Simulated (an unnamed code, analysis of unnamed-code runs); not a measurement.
# Charge state +1 of H_i (bond centre, by S) in Al2ZnS4 (Fd-3m), part 2 of 2

Aim: the structure, spin and electronic states of H_i (bond centre, by S) in Al2ZnS4 (Fd-3m) with charge +1. The model is a cell of 56 host atoms with 1 H put in.

unnamed code; plane-wave PAW DFT, PBEsol; relaxation and single points of a defect supercell at fixed charge in a uniform background.

So far: The structure; Geometry, PBEsol.

## (3) Levels and charges at this geometry

Level of this step: plane-wave PAW DFT, PBEsol; single point of a charged defect supercell on the structure relaxed with PBEsol; PAW set soft_1 (unnamed code).

The relaxed structure is kept and the sampling changed to a 2×2×2 shifted mesh. This run also reports how far each state near the gap is spread.

The sampling is now a 2×2×2 shifted mesh.

File qp1.point/input.yaml:

```yaml
crystal:
  checkpoint: "../qp1.relax_smeared.run"
  host: checkpoint
total_charge: 1
basis:
  ecutwfc: 420
  xc_grid: 2
hamiltonian:
  xc: pbesol
  pseudopotentials: { kind: paw, paw: { folder: soft_1 }, xc_functional: pbe }
kpoints:
  mp_grid: { grid: [2, 2, 2], shift: [0.5, 0.5, 0.5] }
scf:
  occupations: { method: fermi_dirac, width: 0.01 }
  max_iter: 60
output:
  forces: true
  eigenvalues: true
  charged_corrections:
    epsilon: 6.54
    static_epsilon: 11.03
    defect_position: [0.317188, 0.682812, 0.682812]
  eigenstates: { localisation: true }
  populations: true
  band_densities: [{ bands: [v1, v1] }, { bands: [c1, c1] }]
  write_density: true
  write_potential: true
  volumetric_format: npy
checkpoint:
  read: "../qp1.relax_smeared.run"
  write: "../qp1.point.run"
  compress: false
  write_wavefunctions: false
  write_every: 100000
```

Launch:

```console
dft run input.yaml --threads 4 --pin off --max-ram 7536MiB --backend cpu --events-out ev --progress --plain --runs-dir out
```

Numbers of over 12 decimals in the logs are rounded to 6 here.

The log of the run:

```text
[...]
crystal.checkpoint: the structure is that of <dir>, a `relax` run, at its step 11: its result, under pbesol at a charge of 1 e; 57 atoms read, 0 with a starting moment; crystal.structure_sha256 for this input is
[...]
Crystal: 57 atoms, lattice volume = 992.076 Å³
Basis set: ecut = 420 eV, 19381 PW (Γ), exchange–correlation on 144×144×144 points (8 copies of the dense FFT grid, shifted against one another)
Bands: 225, of which v1, the nominal top of the filled ones, is band 168 counted from 1 (167 counted from 0)
Symmetry: 1 space group operations
[...]
k-points: 4 of 8 (time reversal used)
[...]
Stability of the state it starts from, as read at its close in the unpolarized treatment: not read negative (Ritz values of 1 − χ₀K, real part plus size of imaginary part, from 1.1 to 1.2, by its mixing steps under no symmetry)
[...]
iter 1 solved again at ethr=1.18e-5 eV; its pass at ethr=3.10e-3 eV (dr2=3.96e-2 eV) is discarded
[...]
SCF iter   8: F=-63038.354696 eV  HF=-63038.354696 eV  |F-HF|=1.15e-7  |Δ(HF+E_count)|=   7.62e-8  Δρ=3.92e-6  dr2=8.94e-8  ethr=2.98e-11  ⟨swp⟩=8.0  Hψ=6451  notcnv=0
SCF 1 converged in 8 iterations: F = -63038.354696 eV  dr2 = 8.94e-8
[...]
SCF converged after 8 iterations
Free energy (F): -63038.354696 eV
[...]
Internal energy: -63038.354696 eV  (E = F + TS)
E sigma→0 (E₀):  -63038.354696 eV
Fermi energy:    7.387313 eV
[...]
--- Forces (eV/Å), atoms counted from 1 ---
  atom   1  Al     0.00818394     0.00344024    -0.00755540
  atom   2  Al    -0.00153052    -0.00176616     0.00820566
  [... 3 atoms left out ...]
  atom   6  Al    -0.00478215    -0.00310134     0.01371244
  [... 5 atoms left out ...]
  atom  12  Al    -0.02552989    -0.00498761     0.00181726
  [... 5 atoms left out ...]
  atom  18  Zn     0.03300146    -0.03143845    -0.03663850
  [... 7 atoms left out ...]
  atom  26  S      0.10745921     0.03387136    -0.08288165
  [... 2 atoms left out ...]
  atom  29  S      0.01664751     0.01996882     0.03028875
  [... 4 atoms left out ...]
  atom  34  S      0.01061286    -0.02841575    -0.02081096
  [... 15 atoms left out ...]
  atom  50  S      0.02013171    -0.02913877    -0.01299073
  [... 3 atoms left out ...]
  atom  54  S     -0.00712973    -0.04675627     0.00527584
  [... 2 atoms left out ...]
  atom  57  H     -0.12196630     0.06814192     0.12080257
  max |Σ_I F_I| component: 2.29e-6 eV/Å
--- Charged-cell corrections in eV (Makov–Payne, q = +1.000 e, ε = 6.540 of the electrons, 11.030 with the ions) ---
[...]
E_corr1          = +0.313185  (monopole, q²α_M/2εL)
  F Makov-Payne    = n/a  (the rows are of the electrons' constant alone; dft place-levels tells what screens the charge)
[...]
--- Band table (eV) ---
[...]
[... further k-points left out ...]
--- Löwdin populations: 57 sites ---
  site symbol       q [e]
     0     Al      2.5487
     1     Al      2.5563
  [... 3 atoms left out ...]
     5     Al      2.5581
  [... 5 atoms left out ...]
    11     Al      2.5573
  [... 5 atoms left out ...]
    17     Zn     10.7115
  [... 7 atoms left out ...]
    25      S      6.0629
  [... 2 atoms left out ...]
    28      S      6.4306
  [... 4 atoms left out ...]
    33      S      6.4384
  [... 15 atoms left out ...]
    49      S      6.4388
  [... 3 atoms left out ...]
    53      S      6.4376
  [... 2 atoms left out ...]
    56      H      0.9176
  spilling = 0.009931 (of n_electrons = 336.000000)
--- Band densities, each state counted as filled ---
  window                                       electrons  max residual (eV)  cut levels
  bands: [v1, v1]                               2.000000             2.6e-9           0
  bands: [c1, c1]                               2.000000             1.6e-4           0
```

Wall time 75 s (4 threads of Arm Neoverse V2, shared host); peak memory 4 GiB; 4.9 min of CPU time.

Under PBEsol at a 2×2×2 shifted mesh the largest force component on this structure is 0.12 eV/Å, so it isn't at rest in these settings.

States next to the filling edge at the first k-point, on the run's own zero (eigenstates.tsv). The participation number counts the atoms that a state is spread over, of 57; bands count from 0.

```
spin  band  energy (eV)  occupation  participation  largest share on  share
both   162        5.703        2.00           38.5               S34   0.04
both   163        5.941        2.00           32.0               S39   0.07
both   164        5.988        2.00           36.3               S35   0.05
both   165        5.998        2.00           35.1               S31   0.06
both   166        6.100        2.00           39.3               S33   0.05
both   167        6.134        2.00           43.2               S28   0.03
both   168        8.764        0.00           35.2              Zn18   0.07
both   169        8.969        0.00           42.6              Zn18   0.08
both   170        9.219        0.00           43.7               Al6   0.05
both   171        9.615        0.00           33.8               H57   0.08
both   172        9.746        0.00           44.7              Zn18   0.07
```

Under PBEsol at the first k-point of a 2×2×2 shifted mesh, the highest filled state is spread over 43 of 57 atoms, and the lowest empty one, 2.63 eV above it, is spread over 35 of 57 atoms.

Valence electrons by atom (Löwdin), nearest atoms first, with the excess over far atoms of the same element, which can also hold differences between inequivalent host sites (the log counts sites from 0):

```
atom  distance from the centre (Å)  electrons  excess
 H57                          0.65      0.918       -
 S26                          1.28      6.063  -0.367
Zn18                          1.97     10.712   0.021
 S54                          2.92      6.438   0.008
 S50                          2.97      6.439   0.009
 S34                          2.98      6.438   0.009
 Al1                          3.30      2.549  -0.005
 Al6                          3.30      2.558   0.004
```

Smooth density of the highest filled band in the bc plane at fractional x = 0.317, through the centre, with atoms of H within 0.45 Å of it.

Values in units of 1e-2 Å⁻³, 13 rows by 16 columns, each cell a mean:
```
0.0 0.1 0.1 0.0 0.1 0.1 0.1 0.0 0.0 0.0 0.0 0.0 0.1 0.2 0.1 0.1
0.1 0.1 0.1 0.1 0.3 0.8 0.7 0.2 0.0 0.0 0.0 0.0 0.2 0.6 0.6 0.4
0.0 0.1 0.2 0.1 0.2 1.0 1.2 0.3 0.0 0.0 0.0 0.0 0.1 0.3 0.4 0.2
0.1 0.3 0.2 0.0 0.0 0.1 0.2 0.0 0.0 0.0 0.0 0.0 0.0 0.0 0.0 0.0
0.2 0.8 0.7 0.4 0.1 0.1 0.0 0.0 0.1 0.2 0.1 0.0 0.0 0.0 0.0 0.0
0.1 0.7 1.1 0.4 0.1 0.1 0.1 0.0 0.2 0.4 0.4 0.1 0.0 0.0 0.0 0.0
0.0 0.1 0.1 0.0 0.0 0.1 0.1 0.0 0.0 0.1 0.1 0.0 0.0 0.1 0.0 0.0
0.0 0.0 0.0 0.0 0.2 0.5 0.3 0.2 0.1 0.0 0.0 0.1 0.3 0.4 0.2 0.1
0.0 0.0 0.0 0.1 0.2 1.0 1.1 0.4 0.1 0.1 0.1 0.1 0.4 1.3 1.2 0.3
0.0 0.0 0.0 0.1 0.1 0.2 0.2 0.1 0.0 0.1 0.2 0.0 0.1 0.4 0.4 0.1
0.1 0.2 0.1 0.0 0.0 0.0 0.0 0.0 0.1 0.4 0.2 0.2 0.1 0.1 0.0 0.0
0.4 1.2 0.9 0.2 0.0 0.0 0.0 0.0 0.2 1.0 1.5 0.8 0.2 0.1 0.1 0.1
0.2 0.8 0.8 0.2 0.0 0.0 0.0 0.0 0.0 0.3 0.6 0.3 0.0 0.1 0.1 0.0
```
Columns run along b (10.0 Å), rows up along c (10.0 Å). Atoms in or near the plane, at fractional coordinates: H at (0.63, 0.70).

Smooth density of the lowest empty band in the bc plane at fractional x = 0.317, through the centre, with atoms of H within 0.45 Å of it.

Values in units of 1e-2 Å⁻³, 13 rows by 16 columns, each cell a mean:
```
0.0 0.1 0.1 0.1 0.1 0.2 0.2 0.1 0.1 0.1 0.1 0.0 0.0 0.0 0.1 0.0
0.1 0.2 0.3 0.2 0.1 0.2 0.3 0.2 0.1 0.2 0.3 0.3 0.2 0.1 0.2 0.1
0.0 0.1 0.3 0.3 0.2 0.2 0.2 0.1 0.2 0.5 0.9 1.0 0.8 0.3 0.1 0.0
0.1 0.1 0.1 0.2 0.2 0.2 0.1 0.1 0.1 0.6 1.4 0.9 0.7 0.3 0.1 0.0
0.1 0.4 0.2 0.1 0.1 0.1 0.2 0.2 0.3 0.7 0.6 0.2 0.2 0.1 0.1 0.0
0.1 0.2 0.1 0.0 0.1 0.1 0.2 0.1 0.2 0.7 0.9 0.3 0.1 0.1 0.1 0.1
0.1 0.0 0.0 0.0 0.0 0.1 0.2 0.1 0.0 0.1 0.1 0.1 0.1 0.1 0.1 0.1
0.1 0.1 0.1 0.1 0.1 0.1 0.4 0.1 0.0 0.1 0.2 0.2 0.1 0.2 0.3 0.2
0.1 0.1 0.2 0.2 0.2 0.2 0.2 0.1 0.1 0.1 0.3 0.3 0.2 0.2 0.2 0.2
0.0 0.1 0.2 0.3 0.2 0.1 0.0 0.0 0.0 0.1 0.2 0.3 0.2 0.1 0.1 0.1
0.0 0.1 0.1 0.1 0.2 0.1 0.0 0.0 0.1 0.1 0.1 0.1 0.1 0.2 0.1 0.1
0.1 0.3 0.3 0.1 0.0 0.1 0.1 0.0 0.1 0.3 0.3 0.1 0.1 0.1 0.2 0.1
0.0 0.1 0.1 0.0 0.0 0.1 0.1 0.1 0.0 0.1 0.1 0.0 0.0 0.1 0.1 0.0
```
Columns run along b (10.0 Å), rows up along c (10.0 Å). Atoms in or near the plane, at fractional coordinates: H at (0.63, 0.70).

Electrostatic potential energy in the bc plane at fractional x = 0.317, through the centre, with atoms of H within 0.45 Å of it. With pseudopotentials it is smooth inside the atoms' cores, unlike the true potential.

Ten even steps from '_' (-24 eV) to '@' (11 eV), each cell a mean:
```
@@%%%%####%%@@@@@@@@%%@@@@@@@@@@@@@@@@@@@@@@@@%%%%%%%%@@
%%##++====**%%%%%%++==++%%@@@@@@@@@@@@@@@@@@@@##====**%%
%%**========##%%**______++%%@@@@@@@@@@@@@@@@%%**::..==%%
%%##======++##%%++______++%%@@@@@@@@@@@@@@%%%%**====**%%
@@%%##****##%%%%##==--==##@@@@@@@@@@@@@@@@%%%%####%%%%@@
@@@@%%%%%%%%@@@@%%%%##%%@@@@@@@@@@%%%%@@%%%%%%%%%%@@@@@@
@@@@%%####%%@@@@%%%%##%%%%@@@@@@##--++%%@@@@@@@@@@@@@@@@
@@%%==....++%%%%##++==++##%%@@%%**::==%%@@@@@@@@@@@@@@@@
@@##..____::##%%**======**%%%%##--::++%%@@@@@@@@@@@@@@@@
@@##--____==%%%%**======**%%%%**--..==%%@@@@@@@@@@@@@@@@
@@@@%%****%%@@%%##**++**##%%@@%%****##%%@@@@@@@@@@@@@@@@
@@@@@@@@@@@@@@@@@@%%%%%%@@@@@@@@%%%%%%@@@@@@@@@@@@@@@@@@
@@@@@@@@@@@@@@@@@@%%%%%%%%@@@@@@%%%%%%%%@@@@@@%%%%%%@@@@
@@@@@@@@@@@@@@@@@@##==++##%%%%##++==++##%%@@##++--++%%@@
@@@@@@@@@@@@@@@@%%++....++%%%%**======++##%%++______++%%
@@@@@@@@@@@@%%%%%%**----**%%%%**======++##%%++______++%%
@@@@@@@@@@##++==**######%%@@%%##++====**%%%%##==--++##@@
@@@@@@@@%%++..__::##%%@@@@@@@@%%%%####%%@@@@%%%%%%%%@@@@
@@@@@@%%%%**::..--##@@@@@@@@@@@@%%####%%@@@@%%%%####%%@@
@@%%##****##****##%%@@@@@@@@@@%%++::..++%%%%##++====**%%
%%##==..--##%%%%@@@@@@@@@@@@@@##::____..##%%**========##
%%##==..--##@@@@@@@@@@@@@@@@@@%%==____--##%%##======++##
@@%%##**##%%@@@@@@@@@@@@@@@@@@@@##**++##%%@@%%##****##%%
@@@@%%%%%%@@@@@@@@@@@@@@@@@@@@@@@@@@@@@@@@@@@@%%%%%%%%@@
```
Columns run along b (10.0 Å; values clipped at the 3rd and 97th percentile), rows up along c (10.0 Å). Atoms in or near the plane, at fractional coordinates: H at (0.63, 0.70).

## (4) Another attempt

The same state is set up once more, with less care.

File qp1.try0/input.yaml:

```yaml
crystal:
  lattice:
    - [9.97351626, 0.0, 0.0]
    - [0.0, 9.97351626, 0.0]
    - [0.0, 0.0, 9.97351626]
  atoms:
    - { symbol: Al, position: [0.38075097, 0.36473538, 0.61895465] }
    - { symbol: Al, position: [0.37777515, 0.87764683, 0.12613317] }
[... 3 atom lines left out ...]
    - { symbol: Al, position: [0.37240328, 0.62243247, 0.36238579] }
[... 5 atom lines left out ...]
    - { symbol: Al, position: [0.63864842, 0.62279585, 0.62757595] }
[... 5 atom lines left out ...]
    - { symbol: Zn, position: [0.20592673, 0.80203201, 0.79456449] }
[... 7 atom lines left out ...]
    - { symbol: S, position: [0.39000333, 0.6066424, 0.6087041] }
[... 2 atom lines left out ...]
    - { symbol: S, position: [0.36794793, 0.36663717, 0.86123154] }
    - { symbol: S, position: [0.36609177, 0.86373861, 0.36473462] }
[... 3 atom lines left out ...]
    - { symbol: S, position: [0.38828196, 0.88862378, 0.88684403] }
[... 6 atom lines left out ...]
    - { symbol: S, position: [0.13856586, 0.36639489, 0.6319739] }
[... 8 atom lines left out ...]
    - { symbol: S, position: [0.11336574, 0.88859141, 0.61205242] }
[... 3 atom lines left out ...]
    - { symbol: S, position: [0.11547384, 0.61690777, 0.88457057] }
[... 2 atom lines left out ...]
    - { symbol: H, position: [0.29075699, 0.6257826, 0.70125002] }
  host:
    repeats: [1, 1, 1]
    atoms:
      - { symbol: Al, position: [0.375, 0.375, 0.625] }
      - { symbol: Al, position: [0.375, 0.875, 0.125] }
      # ... 54 more atoms of the perfect host
total_charge: 1
basis:
  ecutwfc: 420
  xc_grid: 2
hamiltonian:
  xc: pbesol
  pseudopotentials: { kind: paw, paw: { folder: soft_1 }, xc_functional: pbe }
kpoints:
  mp_grid: { grid: [1, 1, 1] }
scf:
  occupations: { method: fermi_dirac, width: 0.01 }
  max_iter: 1
output:
  forces: true
  eigenvalues: true
  charged_corrections:
    epsilon: 6.54
    static_epsilon: 11.03
    defect_position: [0.317188, 0.682812, 0.682812]
```

The log of the run:

```text
[... repeated set-up lines and file paths are left out, and long positions are rounded to six places ...]
Engine: dft, aarch64-unknown-linux-gnu
Pseudopotentials: kind: paw
Pseudopotential: Al, paw, valence charge 3, recommended cutoff 420 eV (normal), soft_1/Al.paw
Pseudopotential: Zn, paw, valence charge 12, recommended cutoff 420 eV (normal), soft_1/Zn.paw
Pseudopotential: S, paw, valence charge 6, recommended cutoff 420 eV (normal), soft_1/S.paw
Pseudopotential: H, paw, valence charge 1, recommended cutoff 420 eV (normal), soft_1/H.paw
Functional definition: PBEsol
  exchange = pbesol_x
  correlation = pbesol_c
Crystal: 57 atoms, lattice volume = 992.076 Å³
Basis set: ecut = 420 eV, 19381 PW (Γ), exchange–correlation on 144×144×144 points (8 copies of the dense FFT grid, shifted against one another)
Bands: 225, of which v1, the nominal top of the filled ones, is band 168 counted from 1 (167 counted from 0)
Symmetry: 1 space group operations
Space group: P1 (ITA 1), of the structure as read, at distance tolerance 1.0e-4 Å
k-points: 1
Non-local potential: Al, projectors of the file, l = 0: 2, l = 1: 2, l = 2: 1
Non-local potential: Zn, projectors of the file, l = 0: 2, l = 1: 2, l = 2: 3, l = 3: 1
Non-local potential: S, projectors of the file, l = 0: 2, l = 1: 2, l = 2: 1
Non-local potential: H, projectors of the file, l = 0: 2, l = 1: 1
PAW form: soft (Blöchl's): semilocal exchange-correlation on the pseudo side does not see the compensation charge
PAW frozen core: Al, regenerated for the run's functional, and the local potential with it (the file was generated under x = pbe(κ = 0.804, μ = 0.219515), c = pbe(β = 0.066725))
PAW frozen core: Zn, regenerated for the run's functional, and the local potential with it (the file was generated under x = pbe(κ = 0.804, μ = 0.219515), c = pbe(β = 0.066725))
PAW frozen core: S, regenerated for the run's functional, and the local potential with it (the file was generated under x = pbe(κ = 0.804, μ = 0.219515), c = pbe(β = 0.066725))
PAW one-centre angular grid: Al, 110 points (default); XC on 64 Gauss nodes
PAW one-centre angular grid: Zn, 590 points (default); XC on 64 Gauss nodes
PAW one-centre angular grid: S, 110 points (default); XC on 64 Gauss nodes
PAW one-centre angular grid: H, 110 points (default); XC on 64 Gauss nodes
Initial density: superposition of atomic densities (chi_scale 0.1, normalization cell, long waves kept (reshape's long-wave potential 0.12 eV rms))
Initial wavefunctions: pseudopotential atomic-orbital guess
Functional: x = pbesol(κ = 0.804, μ = 0.123457), c = pbesol(β = 0.046)
SCF iter   1: F=—  HF=-63043.789469 eV  |F-HF|=—  |Δ(HF+E_count)|=         —  Δρ=5.64e-2  dr2=2.35e1  ethr=3.10e-3  ⟨swp⟩=23.0  Hψ=3499  notcnv=0
preconditioner: auto → Resta (q_TF=auto, 2.278 Å⁻¹)  ε∞=4.7  [insulator: Δε(μ)=2.449 eV  Ē_g=11.277 eV  σ=0.010 eV  W_gap=1.00  n_scr=202 (ndim 8)  ℏωp=21.6 eV  f_vac=0.000  D(μ)=0.00/eV (n_scr^D=0)  ε∞_Penn≈4.7]
Error: did not converge after 1 iterations: dr2 = 2.35e1 (threshold 1.00e-7), under the density mixer `msr1`, which `scf.mixing.algorithm: auto` chose by the deck's other keys (type `scf.mixing.algorithm: msr1` to keep it); [...]
```

Wall time 3.6 s (4 threads); peak memory 0.95 GiB.

The run stopped without converging, so none of its numbers is a property of the system.

The program's message: “Error: did not converge after 1 iterations: dr2 = 2.35e1 (threshold 1.00e-7), under the density mixer `msr1`, which `scf.mixing.algorithm: auto` chose by the deck's other keys (type `scf.mixing.algori …”

The fault put into the input: too few SCF iterations.

What was changed: scf.max_iter = 1.

From the caveats of place-levels on the PBEsol run of this state at a 2×2×2 shifted mesh, each cut to its opening words:

- charge +1: it parts from the run at its places by a charge that spreads by about 3 Å along one vector (1.7 Å or more is wide), by its potential at epsilon 6.54, taken for [...]
- charge +1: its displacements don't fall off away from the defect: farther atoms stand 0.015 Å off the host's places

## (5) Outcome

```
charge                                                                 : +1
total moment                                                           : none, the run has no spin polarisation
energy gained in the first finished relaxation of this state as set up : 4.68 eV, from the start as set up
largest displacement from the places given at the start                : 0.82 Å
neighbours of H57                                                      : S 1.37, Zn 2.16, S 2.53, Al 2.87, S 3.08, S 3.13 Å
highest filled state at the first k-point                              : spread over 43 of 57 atoms
lowest empty state at the first k-point                                : 2.63 eV above it, spread over 35 of 57 atoms
```

In words: At charge +1 the cell relaxes by 4.68 eV from its start (a figure that depends in part on that start) in its first finished relaxation; after the last one (PBEsol) atoms stand up to 0.82 Å from the places given at the start; at the first k-point the highest filled state is spread over 43 of 57 atoms and the lowest empty one lies 2.63 eV above it. place-levels (PBEsol) holds charge +1 at 0 μB, and puts (+1/0) at 2.25 eV above the valence top, with a gap of 2.37 eV. The energy fell by 4.684 eV from the randomly displaced start; against the sites as typed, Zn18 ends farthest off, by 0.82 Å, once the mean shift is taken out. H57 ends 0.65 Å from where it was put, so the defect's name tells the start alone. Against a neutral run at the same places, place-levels reads the difference in charge as wide (3.00 Å where it is widest against the cell, wide from 1.73 Å); the carrier so read can be that of either run. Keep in mind: PBEsol makes the gap too small and tends to spread out bound carriers; force components of up to 0.12 eV/Å remain in a run at the final settings.

[Logs are printed without paths, hosts, clocks, repeated set-up lines and the standing remarks that a program may print on its own settings, such as how far it seeks lower states.]

[Hosts, paths, dates, database ids (printed as entryN), source tags and the programs' standing remarks are cut or masked in the printed files.]

[A defect's name tells the site on which it was built; relaxed atoms can leave that site.]

[For some hosts the program warned that the k-mesh of the response run may be too coarse for force constants and the static dielectric constant; such warnings are not shown here.]
